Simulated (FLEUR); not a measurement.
## EuS: parallel and opposed starts

Aim: find out whether EuS carries moments, and which collinear order costs least.

Main program and level: FLEUR MaX-R8.1; LDA (VWN) with U = 6.7 eV, J = 0.7 eV on Eu f; all-electron FLAPW, Dirac cores, scalar-relativistic bands.

The database entry behind the starting cell differs from later determinations by our own check (0.1 to 0.3 % short, probably kX units), so it need not match the best structure at ambient conditions.

### Step 1. Set-up

The structure is cubic, space group Fm-3m (No. 225). Conventional cell: a = 5.957 Å, b = 5.957 Å, c = 5.957 Å, α = 90.00°, β = 90.00°, γ = 90.00°. Nearest to Eu lie 6 S at 2.98 Å. Nearest to S lie 6 Eu at 2.98 Å. Farther neighbours and most contacts between anions are not listed.

### Step 2. Run 1 (ferro +)

The parallel start comes first: it shows whether parallel moments hold. The U counters the self-interaction that shrinks the moments of a localised shell.

The file n_mmp_mat seeds the f occupations with whole cubic orbitals by Hund's first rule, so that the U acts from the first pass. inpgen writes inp.xml from crystal.txt; cutoffs, mixing, functional, smearing and local orbitals are then set in the file. The k list default-1 (kpts.xml, not shown) is a Γ-centred 6×6×6 mesh; where the ranks do not divide the number of points, some are split in two of half the weight.

The input, inp.xml:

```
<?xml version="1.0" encoding="UTF-8" standalone="no"?>
<fleurInput fleurInputVersion="0.39">
   <comment>
      EuS
   </comment>
   <calculationSetup>
      <cutoffs Kmax="3.6" Gmax="10.8" GmaxXC="10.8" numbands="0"/>
      <scfLoop itmax="130" minDistance="0.0001" maxIterBroyd="15" imix="Anderson" alpha="0.05" precondParam="0.0" spinf="2.0" sdNocoIR="T"/>
      <coreElectrons ctail="T" frcor="F" kcrel="0" coretail_lmax="0"/>
      <xcFunctional name="vwn" relativisticCorrections="F"/>
      <magnetism jspins="2"/>
      <soc l_soc="F" theta="0.0" phi="0.0" spav="F"/>
      <expertModes spex="0" secvar="F"/>
      <geometryOptimization l_f="F" forcealpha="1.0" forcemix="BFGS" epsdisp="0.00001" epsforce="0.00001"/>
      <ldaU l_linMix="F" mixParam="0.05" spinf="1.0"/>
   </calculationSetup>
   <cell>
      <bzIntegration valenceElectrons="23.0" mode="hist" fermiSmearingEnergy="0.00110248">
         <kPointListSelection listName="default-1"/>
         <xi:include xmlns:xi="http://www.w3.org/2001/XInclude" href="kpts.xml"> </xi:include>
      </bzIntegration>
      <xi:include xmlns:xi="http://www.w3.org/2001/XInclude" href="sym.xml"> </xi:include>
      <bulkLattice scale="1.0">
         <bravaisMatrix>
            <row-1>    0.0000000000000000     5.6285492621210995     5.6285492621210995</row-1>
            <row-2>    5.6285492621210995     0.0000000000000000     5.6285492621210995</row-2>
            <row-3>    5.6285492621210995     5.6285492621210995     0.0000000000000000</row-3>
         </bravaisMatrix>
      </bulkLattice>
   </cell>
   <atomSpecies>
      <species name="Europium (7.000" element="Eu" atomicNumber="63">
         <mtSphere radius="2.8" gridPoints="925" logIncrement="0.014"/>
         <atomicCutoffs lmax="10" lnonsphr="8"/>
         <electronConfig flipSpins="F">
            <coreConfig>(1s1/2) (2s1/2) (2p1/2) (2p3/2) (3s1/2) (3p1/2) (3p3/2) (4s1/2) (3d3/2) (3d5/2) (4p1/2) (4p3/2) (4d3/2) (4d5/2)</coreConfig>
            <valenceConfig>(5s1/2) (5p1/2) (5p3/2) (6s1/2) (4f5/2) (4f7/2)</valenceConfig>
            <stateOccupation state="(4f5/2)" spinUp="3.0" spinDown="0.0"/>
            <stateOccupation state="(4f7/2)" spinUp="4.0" spinDown="0.0"/>
         </electronConfig>
         <energyParameters s="6" p="6" d="5" f="4"/>
         <ldaU l="3" U="6.7" J="0.7" l_amf="F"/>
         <lo type="SCLO" l="0" n="5" eDeriv="0"/>
         <lo type="SCLO" l="1" n="5" eDeriv="0"/>
      </species>
      <species name="Sulfur (S)" element="S" atomicNumber="16">
         <mtSphere radius="2.17" gridPoints="717" logIncrement="0.016"/>
         <atomicCutoffs lmax="8" lnonsphr="6"/>
         <electronConfig flipSpins="F">
            <coreConfig>(1s1/2) (2s1/2) (2p1/2) (2p3/2)</coreConfig>
            <valenceConfig>(3s1/2) (3p1/2) (3p3/2)</valenceConfig>
            <stateOccupation state="(3p1/2)" spinUp="0.666667" spinDown="0.666667"/>
            <stateOccupation state="(3p3/2)" spinUp="1.333333" spinDown="1.333333"/>
         </electronConfig>
         <energyParameters s="3" p="3" d="3" f="4"/>
      </species>
   </atomSpecies>
   <atomGroups>
      <atomGroup species="Europium (7.000">
         <relPos label="                   1">.0000000000 .0000000000 .0000000000</relPos>
         <force calculate="T" relaxXYZ="TTT"/>
      </atomGroup>
      <atomGroup species="Sulfur (S)">
         <relPos label="                   2">1.000/2.000 1.000/2.000 1.000/2.000</relPos>
         <force calculate="T" relaxXYZ="TTT"/>
      </atomGroup>
   </atomGroups>
   <output dos="F" band="F" slice="F">
      <bandDOS minEnergy="-.5*Htr" maxEnergy="0.5*Htr" sigma="0.015" storeEVData="T"/>
      <plotting iplot="0" polar="F">
         <plot TwoD="T" vec1="  1.0  0.0  0.0" vec2="  0.0  1.0  0.0" vec3="  0.0  0.0  1.0" zero="  0.0  0.0  0.0" file="plot"/>
      </plotting>
      <moessbauerParams electricFieldGradient="F" isomerShift="F" coreHyperfine="F" valenceHyperfine="F"/>
   </output>
</fleurInput>
```

The input, crystal.txt:

```
EuS
&input film=F cartesian=F /
0.00000000000  2.97850000000  2.97850000000
2.97850000000  0.00000000000  2.97850000000
2.97850000000  2.97850000000  0.00000000000
1.8897261246
1.0 1.0 1.0

2
63 0.00000000000  0.00000000000  0.00000000000 : 7.000
16 0.50000000000  0.50000000000  0.50000000000

&kpt div1=6 div2=6 div3=6 gamma=T /
```

The run is started by

```sh
$ OMP_NUM_THREADS=1 inpgen -f crystal.txt > inpgen.log  # inp.xml is then edited as shown
$ OMP_NUM_THREADS=1 mpirun -n 4 fleur_MPI > fleur.log
```

Log:

```text
Welcome to FLEUR        (www.flapw.de)
      MaX-Release 8.1          (www.max-centre.eu)

 ========== k-point set info ==========
 Selected k-point list: default-1
 k-point list type: mesh
 6 x 6 x 6
 Number of k points: 16

 ------------Calculation Setup---------------------------
 Number of MPI-tasks      :            4
 Number of PE/node        :            4
 Number of OMP-threads    :            1
 k-points in parallel     :            4
 pe's per k-point         :            1
 No of k-point loops      :            4
 Eigenvalue solver        :       lapack
 Number of basis functions:          307
 Approximate size of matrices (H+S) per k-point:         0.001 GB
 --------------------------------------------------------
 Iteration:     1   Distance:       6.63614356 me/bohr^3
 Iteration:     2   Distance:       5.86891627 me/bohr^3
 Iteration:     3   Distance:       2.86778127 me/bohr^3
 Iteration:     4   Distance:       2.10169589 me/bohr^3
 Iteration:     5   Distance:       1.40259553 me/bohr^3
 Iteration:     6   Distance:       0.32843432 me/bohr^3
 Iteration:     7   Distance:       0.28738530 me/bohr^3
 Iteration:     8   Distance:       0.03138718 me/bohr^3
 Iteration:     9   Distance:       0.03034392 me/bohr^3
 Iteration:    10   Distance:       0.00971561 me/bohr^3
 Iteration:    11   Distance:       0.00279768 me/bohr^3
 Iteration:    12   Distance:       0.00168205 me/bohr^3
 Iteration:    13   Distance:       0.00027515 me/bohr^3
 Iteration:    14   Distance:       0.00028152 me/bohr^3
 Iteration:    15   Distance:       0.00001640 me/bohr^3

 ********************************************************************
 Run finished successfully
 Stop message:
   all done
 ********************************************************************

--- out.xml (last complete iteration) ---
<iteration numberForCurrentRun="   15" overallNumber="   15">
         [... left out ...]
         <bandgap value="0.5626908186" units="eV"/>
         <sumValenceSingleParticleEnergies value="-3.1192576932" units="Htr"/>
         <FermiEnergy value="0.2181866850" units="Htr"/>
         <valenceDensity>
            <mtCharges spin="1">
               <mtCharge atomType="1" total="11.0516525" s="1.0428628" p="2.9351117" d="0.1881203" f="6.8825472"/>
               <mtCharge atomType="2" total="2.1957030" s="0.7460164" p="1.4392473" d="0.0091137" f="0.0010510"/>
            </mtCharges>
            <mtCharges spin="2">
               <mtCharge atomType="1" total="4.1145879" s="1.0363939" p="2.9063496" d="0.1493201" f="0.0194512"/>
               <mtCharge atomType="2" total="2.2537690" s="0.7519775" p="1.4971870" d="0.0039187" f="0.0005472"/>
            </mtCharges>
            <spinDependentCharge spin="1" total="15.0000000" interstitial="1.7526445" mtSpheres="13.2473555"/>
            <spinDependentCharge spin="2" total="8.0000000" interstitial="1.6316431" mtSpheres="6.3683569"/>
            <totalCharge value="23.0000000000"/>
         </valenceDensity>
         [... left out ...]
         <allElectronCharges>
            <spinDependentCharge spin="1" total="43.0000000" interstitial="1.7526975" mtSpheres="41.2473025"/>
            <spinDependentCharge spin="2" total="36.0000000" interstitial="1.6316982" mtSpheres="34.3683018"/>
            <totalCharge value="78.9999999877"/>
         </allElectronCharges>
         <magneticMomentsInMTSpheres units="muBohr">
            <globalMagMoment atomType="1" vec="0.00000   0.00000   6.93707"/>
            <localMagMoment atomType="1" vec="0.00000   0.00000   6.93707"/>
            <globalMagMoment atomType="2" vec="0.00000   0.00000  -0.05807"/>
            <localMagMoment atomType="2" vec="0.00000   0.00000  -0.05807"/>
         </magneticMomentsInMTSpheres>
         <moessbauerParams unitsHFF="kG" unitsIS="e/bohr^3" unitsEFG="Htr/bohr^2">
         </moessbauerParams>
         <totalEnergy value="   -11243.2782225964" units="Htr">
            <sumOfEigenvalues value="    -6892.0148839476">
               <coreElectrons value="-6888.8956262544"/>
               <valenceElectrons value="-3.1192576932"/>
            </sumOfEigenvalues>
            <densityCoulombPotentialIntegral value="-18735.0183998160"/>
            <densityEffectivePotentialIntegral value="-19080.9127324950"/>
            <chargeDenXCDenIntegral value="-260.7756420111"/>
            <FockExchangeEnergyValence value="0.0000000000"/>
            <FockExchangeEnergyCore value="0.0000000000"/>
            <atomTypeDependentContributions atomType="1">
               <electronNucleiInteractionDifferentMTs value="13298.5307124381"/>
               <MadelungTerm value="-27.2371011106"/>
            </atomTypeDependentContributions>
            <atomTypeDependentContributions atomType="2">
               <electronNucleiInteractionDifferentMTs value="471.3554950638"/>
               <MadelungTerm value="-7.5139845903"/>
            </atomTypeDependentContributions>
            <dftUCorrection value="-0.7460639780"/>
            <tkbTimesEntropy value="0.0000000000"/>
            <freeEnergy value="-11243.2782225964"/>
            <extrapolationTo0K value="-11243.2782225964"/>
         </totalEnergy>
         <ldaUDensityMatrix>
            <densityMatrixFor spin="1" atomType="1" uIndex="1" l="3" U="6.70000000" J="0.70000000">
               (+0.98338,+0.00000) (+0.00000,+0.00000) (+0.00000,+0.00000) (+0.00000,+0.00000) (+0.00001,+0.00000) (+0.00000,+0.00000) (+0.00000,+0.00000)
               (+0.00000,+0.00000) (+0.98282,+0.00000) (+0.00000,+0.00000) (+0.00000,+0.00000) (+0.00000,+0.00000) (+0.00055,+0.00000) (+0.00000,+0.00000)
               (+0.00000,+0.00000) (+0.00000,+0.00000) (+0.98338,+0.00000) (+0.00000,+0.00000) (+0.00000,+0.00000) (+0.00000,+0.00000) (+0.00001,+0.00000)
               (+0.00000,+0.00000) (+0.00000,+0.00000) (+0.00000,+0.00000) (+0.98339,+0.00000) (+0.00000,+0.00000) (+0.00000,+0.00000) (+0.00000,+0.00000)
               (+0.00001,+0.00000) (+0.00000,+0.00000) (+0.00000,+0.00000) (+0.00000,+0.00000) (+0.98338,+0.00000) (+0.00000,+0.00000) (+0.00000,+0.00000)
               (+0.00000,+0.00000) (+0.00055,+0.00000) (+0.00000,+0.00000) (+0.00000,+0.00000) (+0.00000,+0.00000) (+0.98282,+0.00000) (+0.00000,+0.00000)
               (+0.00000,+0.00000) (+0.00000,+0.00000) (+0.00001,+0.00000) (+0.00000,+0.00000) (+0.00000,+0.00000) (+0.00000,+0.00000) (+0.98338,+0.00000)
            </densityMatrixFor>
            <densityMatrixFor spin="2" atomType="1" uIndex="1" l="3" U="6.70000000" J="0.70000000">
               (+0.00369,+0.00000) (+0.00000,+0.00000) (+0.00000,+0.00000) (+0.00000,+0.00000) (+0.00176,+0.00000) (+0.00000,+0.00000) (+0.00000,+0.00000)
               (+0.00000,+0.00000) (+0.00074,+0.00000) (+0.00000,+0.00000) (+0.00000,+0.00000) (+0.00000,+0.00000) (+0.00068,+0.00000) (+0.00000,+0.00000)
               (+0.00000,+0.00000) (+0.00000,+0.00000) (+0.00278,+0.00000) (+0.00000,+0.00000) (+0.00000,+0.00000) (+0.00000,+0.00000) (+0.00176,+0.00000)
               (+0.00000,+0.00000) (+0.00000,+0.00000) (+0.00000,+0.00000) (+0.00505,+0.00000) (+0.00000,+0.00000) (+0.00000,+0.00000) (+0.00000,+0.00000)
               (+0.00176,+0.00000) (+0.00000,+0.00000) (+0.00000,+0.00000) (+0.00000,+0.00000) (+0.00278,+0.00000) (+0.00000,+0.00000) (+0.00000,+0.00000)
               (+0.00000,+0.00000) (+0.00068,+0.00000) (+0.00000,+0.00000) (+0.00000,+0.00000) (+0.00000,+0.00000) (+0.00074,+0.00000) (+0.00000,+0.00000)
               (+0.00000,+0.00000) (+0.00000,+0.00000) (+0.00176,+0.00000) (+0.00000,+0.00000) (+0.00000,+0.00000) (+0.00000,+0.00000) (+0.00369,+0.00000)
            </densityMatrixFor>
         </ldaUDensityMatrix>
         <ldaUDensityMatrixConvergence>
            <distance spin="1" distance="0.000000"/>
            <distance spin="2" distance="0.000000"/>
         </ldaUDensityMatrixConvergence>
         <densityConvergence units="me/bohr^3">
            <chargeDensity spin="1" distance="0.0000107928"/>
            <chargeDensity spin="2" distance="0.0000076465"/>
            <overallChargeDensity distance="0.0000164039"/>
            <spinDensity distance="0.0000089898"/>
         </densityConvergence>
      </iteration>
```

Elapsed: 6.6 s, on 4 MPI ranks of Intel Xeon 6975P-C (Granite Rapids), shared host; peak memory 0.22 GiB; 26 s of CPU time.

This step gave:

```
free energy                                                       : -305945.1864 eV
program's band gap on this mesh (in a metal only a level spacing) : 0.5627 eV
magnetization                                                     : 7 μB
final state                                                       : ferromagnetic, with opposed induced moments
largest moment                                                    : 6.937 μB
```

After 15 cycles the largest moment stands at 6.94 μB.

(Part 1 of 3 ends here.)

[Logs and program files are shortened in this print: banners, set-up blocks, solver, clock and traceback lines can be left out without a mark of their own.]

[Logs are printed without paths, hosts, clocks, repeated set-up lines and the standing remarks that a program may print on its own settings, such as how far it seeks lower states.]

[Hosts, paths, dates, database ids (printed as entryN), source tags and the programs' standing remarks are cut or masked in the printed files.]

[Where a cell is said to come from a database of computed structures, the database is the Materials Project.]
